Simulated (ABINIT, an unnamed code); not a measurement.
**AlN (P6_3mc): elastic constants by linear response**

How stiff is AlN (P6_3mc), and how do its ions respond?

Program: ABINIT 10.8.3. Level of theory: DFT LDA, scalar-relativistic, plane waves, PseudoDojo norm-conserving pseudopotentials. Results are calculated unless marked as measured.

The database entry behind the starting cell differs from later determinations by our own check (inner coordinate u about 0.002 short), so it need not match the best structure at ambient conditions.

### 1. Starting point

Symmetry: P6_3mc, No. 186, hexagonal system. The conventional cell has a = 3.082 Å, b = 3.082 Å, c = 4.934 Å, α = 90.00°, β = 90.00°, γ = 120.00°. Nearest to Al lie 4 N at 1.87 to 1.88 Å. Nearest to N lie 4 Al at 1.87 to 1.88 Å. Farther neighbours and most contacts between anions are not listed.

Structure file:

```xyz
4
Lattice="3.0822 0.0000 0.0000 -1.5411 2.6693 0.0000 0.0000 0.0000 4.9337" Properties=species:S:1:pos:R:3 pbc="T T T"
Al    0.0000    1.7795   -0.0048
Al    1.5411    0.8898    2.4620
N     0.0000    1.7795    1.8796
N     1.5411    0.8898    4.3465
```

### 2. Relaxation

The harmonic expansion needs vanishing forces, and a free crystal bears no stress, so cell and atoms are brought to rest. Stress is more sensitive to the basis than forces are: the last 3 Ha under the cutoff are smoothed with ecutsm.

The starting cell comes from a relaxation made beforehand in the unnamed code (LDA, PseudoDojo NC).

relax.abi

```
# relaxation
ionmov 2
optcell 2
dilatmx 1.08
ntime 40
tolmxf 1.0d-05
tolvrs 1.0d-14
prtwf 0
prtden 0
chksymtnons 0

# basis, mesh and filling
ecut 44.0
ecutsm 3.0
ngkpt 9 9 4
nshiftk 1
shiftk 0.0 0.0 0.0
istwfk *1
occopt 1
nband 8
nstep 100
diemac 9.0
prtebands 0
prtgsr 0
useylm 1

# cell and atoms
acell 5.82449486 5.82449486 9.323305834
rprim 
    1.0 0.0 0.0
    -0.5 0.8660254038 0.0
    0.0 0.0 1.0
ntypat 2
znucl 13 7
natom 4
typat 1 1 2 2
xred 
    1/3 2/3 -0.0009774821
    2/3 1/3 0.4990225179
    1/3 2/3 0.3809774821
    2/3 1/3 0.8809774821
pp_dirpath "./pseudo"
pseudos "Al.upf, N.upf"
```

On the command line:

```
OMP_NUM_THREADS=1 mpirun -n 4 abinit relax.abi > relax.log
```

Numbers of over 12 decimals in the logs are rounded to 6 here.

relax.abo, the main output file:

```text
[banners, grids, parts of the stress and lines that vanish by symmetry left out]
- input  file    -> relax.abi
- output file    -> relax.abo
- root for input  files -> relaxi
[...]
Symmetries : space group P6_3 m c (#186); Bravais hP (primitive hexag.)
[...]
mpw =        4842          nfft =      102400          nkpt =          36
[...]
== DATASET  1 ==================================================================
[...]
cutoff_energies: {ecut:  44.0, pawecutdg:  -1.0, }
[...]
ETOT  1  -25.365799927324    -2.537E+01 2.218E-01 1.421E+03
 ETOT  2  -25.494949726187    -1.291E-01 5.149E-04 1.019E+03
 ETOT  3  -25.685812173836    -1.909E-01 1.905E-03 1.014E+01
 ETOT  4  -25.687422023760    -1.610E-03 2.081E-05 1.723E-01
 ETOT  5  -25.687452012181    -2.999E-05 2.792E-07 3.668E-04
[...]
At SCF step   11       vres2   =  1.65E-15 < tolvrs=  1.00E-14 =>converged.
[...]
sigma(1 1)= -2.18577094E-07  sigma(3 2)=  0.00000000E+00
  sigma(2 2)= -2.18577184E-07  sigma(3 1)=  0.00000000E+00
  sigma(3 3)=  2.73447577E-07  sigma(2 1)=  0.00000000E+00
[...]
convergence: {deltae:  5.578E-13, res2:  1.650E-15, residm:  6.049E-16, diffor: null, }
etotal    :  -2.56874521E+01
[...]
ETOT  1  -25.687452092933    -2.569E+01 5.246E-12 7.481E-06
[...]
At SCF step    7       vres2   =  1.76E-15 < tolvrs=  1.00E-14 =>converged.
[...]
sigma(1 1)= -9.05135316E-08  sigma(3 2)=  0.00000000E+00
  sigma(2 2)= -9.05136217E-08  sigma(3 1)=  0.00000000E+00
  sigma(3 3)=  1.34127227E-07  sigma(2 1)=  0.00000000E+00
[...]
convergence: {deltae:  9.948E-14, res2:  1.764E-15, residm:  9.500E-19, diffor: null, }
etotal    :  -2.56874521E+01
[...]
ETOT  1  -25.687452093714    -2.569E+01 2.936E-12 3.362E-06
[...]
ETOT  6  -25.687452094077    -5.187E-13 2.176E-17 3.362E-14
 ETOT  7  -25.687452094076     6.857E-13 4.045E-19 4.797E-16
 At SCF step    7       vres2   =  4.80E-16 < tolvrs=  1.00E-14 =>converged.
[...]
sigma(1 1)= -6.95579780E-10  sigma(3 2)=  0.00000000E+00
  sigma(2 2)= -6.95669936E-10  sigma(3 1)=  0.00000000E+00
  sigma(3 3)=  1.78280824E-08  sigma(2 1)=  0.00000000E+00
[...]
convergence: {deltae:  6.857E-13, res2:  4.797E-16, residm:  4.045E-19, diffor: null, }
etotal    :  -2.56874521E+01
[...]
At Broyd/MD step   3, gradients are converged :
[...]
sigma(1 1)= -6.95579780E-10  sigma(3 2)=  0.00000000E+00
  sigma(2 2)= -6.95669936E-10  sigma(3 1)=  0.00000000E+00
  sigma(3 3)=  1.78280824E-08  sigma(2 1)=  0.00000000E+00
[...]
- sigma(1 1)= -2.04646637E-05  sigma(3 2)=  0.00000000E+00
- sigma(2 2)= -2.04673162E-05  sigma(3 1)=  0.00000000E+00
- sigma(3 3)=  5.24520292E-04  sigma(2 1)=  0.00000000E+00
[...]
fcart     -9.2458305756E-29 -5.3380827716E-29 -1.0999615508E-06
           strten     -6.9557977954E-10 -6.9566993615E-10  1.7828082368E-08
================================================================================

[key lines of the parts left out:]
pressure_GPa:  -1.6120E-04
Total energy (etotal) [Ha]= -2.56874520940761E+01
```

The job ended after 84 s (4 MPI ranks of Intel Xeon Platinum 8175M at 2.50GHz (Skylake/Cascade Lake), shared host).

Little changed from the start: no atom moved by 0.005 Å and no cell edge by 0.1 %.

Numbers from this step:

```yaml
volume_per_atom: 10.15 Å³
pressure: -1.61e-4 GPa
```

### 3. Ground state

First-order wavefunctions inherit every error of the ground state, hence the very tight tolvrs. The mesh is shifted off Γ, since shifted meshes converge sums over the zone faster. ecutsm smooths the kinetic energy at the cutoff, which the strain response needs since the basis changes with the cell.

gs.abi

```
# ground state
tolvrs 1.0d-16
prtden 1
prtwf 1

# basis, mesh and filling
ecut 44.0
ecutsm 3.0
ngkpt 9 9 4
nshiftk 1
shiftk 0.0 0.0 0.5
istwfk *1
occopt 1
nband 8
nstep 100
diemac 9.0
prtebands 0
prtgsr 0
useylm 1

# cell and atoms
acell 5.82456103 5.82456103 9.323163095
rprim 
    1.0 0.0 0.0
    -0.5 0.8660254038 0.0
    0.0 0.0 1.0
ntypat 2
znucl 13 7
natom 4
typat 1 1 2 2
xred 
    1/3 2/3 -0.0009757855
    2/3 1/3 0.4990242145
    1/3 2/3 0.3809757855
    2/3 1/3 0.8809757855
pp_dirpath "./pseudo"
pseudos "Al.upf, N.upf"
```

On the command line:

```
OMP_NUM_THREADS=1 mpirun -n 4 abinit gs.abi > gs.log
```

gs.abo, the main output file:

```text
[banners, grids, parts of the stress and lines that vanish by symmetry left out]
- input  file    -> gs.abi
- output file    -> gs.abo
- root for input  files -> gsi
[...]
Symmetries : space group P6_3 m c (#186); Bravais hP (primitive hexag.)
[...]
mpw =        3838          nfft =       77760          nkpt =          24
[...]
== DATASET  1 ==================================================================
[...]
cutoff_energies: {ecut:  44.0, pawecutdg:  -1.0, }
[...]
ETOT  1  -25.365946893355    -2.537E+01 2.029E-01 1.059E+03
 ETOT  2  -25.503293331145    -1.373E-01 3.225E-04 7.397E+02
 ETOT  3  -25.685642450156    -1.823E-01 1.960E-03 8.453E+00
 ETOT  4  -25.687410015272    -1.768E-03 2.254E-05 1.728E-01
 ETOT  5  -25.687449866531    -3.985E-05 5.961E-07 2.736E-04
[...]
ETOT 12  -25.687449958539     3.055E-13 1.947E-17 5.554E-15
 ETOT 13  -25.687449958539    -3.837E-13 8.579E-19 5.911E-17
 At SCF step   13       vres2   =  5.91E-17 < tolvrs=  1.00E-16 =>converged.
[...]
sigma(1 1)=  1.56877295E-08  sigma(3 2)=  0.00000000E+00
  sigma(2 2)=  1.56876394E-08  sigma(3 1)=  0.00000000E+00
  sigma(3 3)= -1.51207937E-07  sigma(2 1)=  0.00000000E+00
[...]
convergence: {deltae: -3.837E-13, res2:  5.911E-17, residm:  8.579E-19, diffor: null, }
etotal    :  -2.56874500E+01
[...]
sigma(1 1)=  1.56877295E-08  sigma(3 2)=  0.00000000E+00
  sigma(2 2)=  1.56876394E-08  sigma(3 1)=  0.00000000E+00
  sigma(3 3)= -1.51207937E-07  sigma(2 1)=  0.00000000E+00
[...]
- sigma(1 1)=  4.61548937E-04  sigma(3 2)=  0.00000000E+00
- sigma(2 2)=  4.61546285E-04  sigma(3 1)=  0.00000000E+00
- sigma(3 3)= -4.44869109E-03  sigma(2 1)=  0.00000000E+00
[...]
fcart      9.2458305760E-29  5.3380827719E-29 -2.3130887899E-06
           strten      1.5687729516E-08  1.5687639360E-08 -1.5120793677E-07
================================================================================

[key lines of the parts left out:]
pressure_GPa:   1.1752E-03
```

It took 24 s on 4 MPI ranks; 96 s of CPU time.

Read from the output:

```yaml
pressure: 0.001175 GPa
```

The cell stands at 0.0012 GPa, close enough for phonons.

### 4. The gap at rest

Empty bands on the ground state's density check that the gap assumed so far is there in this cell.

gap.abi

```
# empty bands on the ground state's density
iscf -2
getden_filepath "gso_DEN"
tolwfr 1.0d-12
nbdbuf 2
prtwf 0

# basis, mesh and filling
ecut 44.0
ecutsm 3.0
ngkpt 9 9 4
nshiftk 1
shiftk 0.0 0.0 0.0
istwfk *1
occopt 1
nband 12
nstep 100
diemac 9.0
prtebands 0
prtgsr 0
useylm 1

# cell and atoms
acell 5.82456103 5.82456103 9.323163095
rprim 
    1.0 0.0 0.0
    -0.5 0.8660254038 0.0
    0.0 0.0 1.0
ntypat 2
znucl 13 7
natom 4
typat 1 1 2 2
xred 
    1/3 2/3 -0.0009757855
    2/3 1/3 0.4990242145
    1/3 2/3 0.3809757855
    2/3 1/3 0.8809757855
pp_dirpath "./pseudo"
pseudos "Al.upf, N.upf"
```

On the command line:

```
OMP_NUM_THREADS=1 mpirun -n 4 abinit gap.abi > gap.log
```

gap.abo, the main output file:

```text
[banners, grids, parts of the stress and lines that vanish by symmetry left out]
- input  file    -> gap.abi
- output file    -> gap.abo
- root for input  files -> gapi
[...]
Symmetries : space group P6_3 m c (#186); Bravais hP (primitive hexag.)
[...]
mpw =        3849          nfft =       77760          nkpt =          36
[...]
== DATASET  1 ==================================================================
[...]
cutoff_energies: {ecut:  44.0, pawecutdg:  -1.0, }
[...]
-outvars: echo values of variables after computation
            acell      5.8245610300E+00  5.8245610300E+00  9.3231630950E+00 Bohr
================================================================================
```

It took 22 s on 4 MPI ranks.

Numbers from this step:

| Property | Result |
| --- | --- |
| gap on the k-mesh | 4.491 eV |

In this cell the gap on the mesh is 4.5 eV, direct, so fixed occupations hold.

### 5. Linear response at Γ

The derivative of the wavefunctions by k comes first, since the response to a field is built on it; then the field and the displacements that symmetry doesn't supply are solved at q = 0. Strain perturbations add the elastic and piezoelectric tensors.

It reads the wavefunctions written in step 3.

dfpt_gamma.abi

```
ndtset 2

# common to the responses
getwfk_filepath "gso_WFK"
kptopt 2
nqpt 1
qpt 0.0 0.0 0.0
asr 0
chneut 0

# d/dk
rfelfd1 2
rfdir1 1 1 1
iscf1 -3
tolwfr1 1.0d-20

# displacements, field, strain
rfphon2 1
rfatpol2 1 4
rfdir2 1 1 1
rfelfd2 3
getddk2 1
rfstrs2 3
tolvrs2 1.0d-10
prtwf2 0

# basis, mesh and filling
ecut 44.0
ecutsm 3.0
ngkpt 9 9 4
nshiftk 1
shiftk 0.0 0.0 0.5
istwfk *1
occopt 1
nband 8
nstep 100
diemac 9.0
prtebands 0
prtgsr 0
useylm 1

# cell and atoms
acell 5.82456103 5.82456103 9.323163095
rprim 
    1.0 0.0 0.0
    -0.5 0.8660254038 0.0
    0.0 0.0 1.0
ntypat 2
znucl 13 7
natom 4
typat 1 1 2 2
xred 
    1/3 2/3 -0.0009757855
    2/3 1/3 0.4990242145
    1/3 2/3 0.3809757855
    2/3 1/3 0.8809757855
pp_dirpath "./pseudo"
pseudos "Al.upf, N.upf"
```

On the command line:

```
OMP_NUM_THREADS=1 mpirun -n 4 abinit dfpt_gamma.abi > dfpt_gamma.log
```

dfpt_gamma.abo, the main output file:

```text
[banners, grids, parts of the stress and lines that vanish by symmetry left out]
- input  file    -> dfpt_gamma.abi
- output file    -> dfpt_gamma.abo
- root for input  files -> dfpt_gammai
[...]
DATASET    1 : space group P6_3 m c (#186); Bravais hP (primitive hexag.)
[...]
nfft =       77760          nkpt =         162
[...]
DATASET    2 : space group P6_3 m c (#186); Bravais hP (primitive hexag.)
[...]
nfft =       77760          nkpt =         162
[...]
== DATASET  1 ==================================================================
[...]
cutoff_energies: {ecut:  44.0, pawecutdg:  -1.0, }
[...]
-  7.00000   5.00000  180309                  znucl, zion, pspdat
[...]
Perturbation : derivative vs k along direction   1
[...]
-ETOT  1  -24.980429156173     -2.498E+01 6.543E+00 0.000E+00
 ETOT  2  -25.095645491539     -1.152E-01 1.054E+01 0.000E+00
 ETOT  3  -25.097217917714     -1.572E-03 2.762E-02 0.000E+00
 ETOT  4  -25.097248909603     -3.099E-05 1.528E-03 0.000E+00
 ETOT  5  -25.097249658361     -7.488E-07 3.252E-06 0.000E+00
[...]
At SCF step   15   max residual=  9.95E-21 < tolwfr=  1.00E-20 =>converged.
[...]
Perturbation : derivative vs k along direction   2
[...]
-ETOT  1  -24.981573295407     -2.498E+01 6.542E+00 0.000E+00
[...]
At SCF step   15   max residual=  9.95E-21 < tolwfr=  1.00E-20 =>converged.
[...]
Perturbation : derivative vs k along direction   3
[...]
-ETOT  1  -7.308277     -7.308E+00 2.087E-01 0.000E+00
[...]
At SCF step   15   max residual=  9.98E-21 < tolwfr=  1.00E-20 =>converged.
[...]
1        1       1.5709213255   -0.0000000000
     1        2      -0.5441831101    0.0000000000
     1        3       0.0000000000    0.0000000000
     2        1      -0.5441831101    0.0000000000
     2        2       0.9425527953   -0.0000000000
     2        3       0.0000000000    0.0000000000
     3        1       0.0000000000    0.0000000000
     3        2       0.0000000000    0.0000000000
     3        3       0.9620108875   -0.0000000000
[...]
== DATASET  2 ==================================================================
[...]
cutoff_energies: {ecut:  44.0, pawecutdg:  -1.0, }
[...]
Perturbation : displacement of atom   1   along direction   1
[...]
-ETOT  1   5.916852     -1.936E+01 1.534E-01 4.935E+02
[...]
At SCF step   10       vres2   =  8.07E-11 < tolvrs=  1.00E-10 =>converged.
[...]
Perturbation : displacement of atom   1   along direction   3
[...]
-ETOT  1   21.106542218355     -6.953E+01 6.620E-01 7.934E+03
[...]
At SCF step   13       vres2   =  1.87E-12 < tolvrs=  1.00E-10 =>converged.
[...]
Perturbation : displacement of atom   3   along direction   1
[...]
-ETOT  1   8.956663     -1.236E+03 1.535E+00 6.488E+03
[...]
At SCF step   11       vres2   =  7.28E-12 < tolvrs=  1.00E-10 =>converged.
[...]
Perturbation : displacement of atom   3   along direction   3
[...]
-ETOT  1   32.279126577980     -3.237E+03 3.049E+00 1.015E+05
[...]
At SCF step   12       vres2   =  1.45E-11 < tolvrs=  1.00E-10 =>converged.
[...]
Perturbation : homogeneous electric field along direction   1
[...]
-ETOT  1  -110.33651862824     -1.103E+02 8.258E+00 1.037E+04
[...]
Perturbation : homogeneous electric field along direction   3
[...]
-ETOT  1  -34.511633872765     -3.451E+01 2.563E+00 2.592E+03
[...]
-ETOT  1   10.982663177627     -2.009E+01 1.549E+02 1.626E+04
[...]
-ETOT  1   10.984567728051     -2.009E+01 1.424E+02 1.627E+04
[...]
-ETOT  1   10.837677635742     -2.202E+01 1.177E+01 1.585E+04
[...]
-ETOT  1   1.647605     -1.387E+01 1.089E+01 1.492E+03
[...]
-ETOT  1   1.646632     -1.387E+01 8.672E+00 1.492E+03
[...]
At SCF step    9       vres2   =  4.85E-12 < tolvrs=  1.00E-10 =>converged.
[...]
-ETOT  1   2.420675     -1.493E+01 4.871E+01 3.188E+03
[...]
ETOT  8   1.739665     -1.445E-11 4.583E-12 1.131E-10
 ETOT  9   1.739665     -5.951E-13 2.301E-13 3.054E-12
 At SCF step    9       vres2   =  3.05E-12 < tolvrs=  1.00E-10 =>converged.
[...]
Dielectric tensor, in cartesian coordinates,
[...]
1    6   1    6         4.3492987845        -0.0000000000
   1    6   2    6         0.0000000000        -0.0000000000
   1    6   3    6        -0.0000000000        -0.0000000000
   2    6   1    6         0.0000000000        -0.0000000000
   2    6   2    6         4.3492987847        -0.0000000000
   2    6   3    6        -0.0000000000        -0.0000000000
   3    6   1    6        -0.0000000000        -0.0000000000
   3    6   2    6        -0.0000000000        -0.0000000000
   3    6   3    6         4.5663336603        -0.0000000000
  Effective charges, in cartesian coordinates,
[...]
1    1   1    6         2.5083198800         0.0000000000
   2    1   1    6        -0.0000000000         0.0000000000
   3    1   1    6         0.0000000000         0.0000000000
   1    2   1    6         2.5083198800         0.0000000000
   2    2   1    6        -0.0000000000         0.0000000000
[...]
Effective charges, in cartesian coordinates,
[...]
Rigid-atom elastic tensor , in cartesian coordinates,
[...]
2    4   2    7        -0.2161373047         0.0000000000
   2    4   3    7         0.0000000000         0.0000000000
   2    4   1    8         0.1093252041         0.0000000000
   2    4   2    8         0.0000000128         0.0000000000
   2    4   3    8        -0.0000000006         0.0000000000
   3    4   1    7         0.1142796687         0.0000000000
[...]
Rigid-atom proper piezoelectric tensor, in cartesian coordinates,
[...]
3    6   2    8        -0.0000000000         0.0000000000
   3    6   3    8        -0.0000000000         0.0000000000
  Phonon wavevector (reduced coordinates) :  0.00000  0.00000  0.00000
 Phonon energies in Hartree :
[...]
Phonon frequencies in cm-1    :
- -3.146066E-01 -1.946770E-01 -1.946756E-01  2.415269E+02  2.415269E+02
-  5.547453E+02  6.251759E+02  6.725387E+02  6.725387E+02  6.833560E+02
-  6.833560E+02  7.357485E+02
  Phonon at Gamma, with non-analyticity in the
[...]
Phonon energies in Hartree :
[...]
Phonon frequencies in cm-1    :
- -3.146066E-01 -1.946770E-01 -1.889243E-01  2.415269E+02  2.415269E+02
-  5.547453E+02  6.251759E+02  6.725387E+02  6.725387E+02  6.833560E+02
-  7.357485E+02  9.205840E+02
  Phonon at Gamma, with non-analyticity in the
[...]
Phonon energies in Hartree :
[...]
Phonon frequencies in cm-1    :
- -3.146066E-01 -1.946756E-01 -1.889257E-01  2.415269E+02  2.415269E+02
-  5.547453E+02  6.251759E+02  6.725387E+02  6.725387E+02  6.833560E+02
-  7.357485E+02  9.205840E+02
  Phonon at Gamma, with non-analyticity in the
[...]
Phonon energies in Hartree :
[...]
Phonon frequencies in cm-1    :
- -3.096716E-01 -1.946770E-01 -1.946756E-01  2.415269E+02  2.415269E+02
-  5.547453E+02  6.725387E+02  6.725387E+02  6.833560E+02  6.833560E+02
-  7.357485E+02  8.953782E+02
[...]
fcart2     0.0000000000E+00  0.0000000000E+00  0.0000000000E+00
           strten2     0.0000000000E+00  0.0000000000E+00  0.0000000000E+00
================================================================================
```

Run time: 20 min. Hardware: 4 MPI ranks; 79 min of CPU time.

This step gave:

- miss of the charge sum rule: 0.001393 e
- largest acoustic frequency at the zone centre before the sum rule: -0.31 cm⁻¹
- highest optical zone-centre mode (no LO-TO term): 735.8 cm⁻¹
- lowest optical zone-centre mode: 241.5 cm⁻¹
- mean high-frequency dielectric constant: 4.422
- largest Born charge in size (third of the trace): 2.563 e

Born charge (rows field, columns displacement), before the sum rule (e), principal values of the symmetric part by kind of site:

```
atom  atoms with these values    low  middle   high   mean
 Al1                        2   2.51    2.51   2.67   2.56
  N3                        2  -2.67   -2.51  -2.51  -2.56
```

In full for N3:

```
-2.51  0.00  0.00
 0.00 -2.51  0.00
 0.00  0.00 -2.67
```

High-frequency dielectric tensor:

```
4.35 0.00 0.00
0.00 4.35 0.00
0.00 0.00 4.57
```

The acoustic modes at Γ come out as far as 0.3 cm⁻¹ from zero, where they should vanish, a small numerical error; the Born charges miss their sum rule by 0.0014 e, which is good.

(Continued in part 2 of 4.)

[Host names and launcher messages were left out of these logs when they were recorded.]

[Logs are printed without paths, hosts, clocks, repeated set-up lines and the standing remarks that a program may print on its own settings, such as how far it seeks lower states.]

[Hosts, paths, dates, database ids (printed as entryN), source tags and the programs' standing remarks are cut or masked in the printed files.]
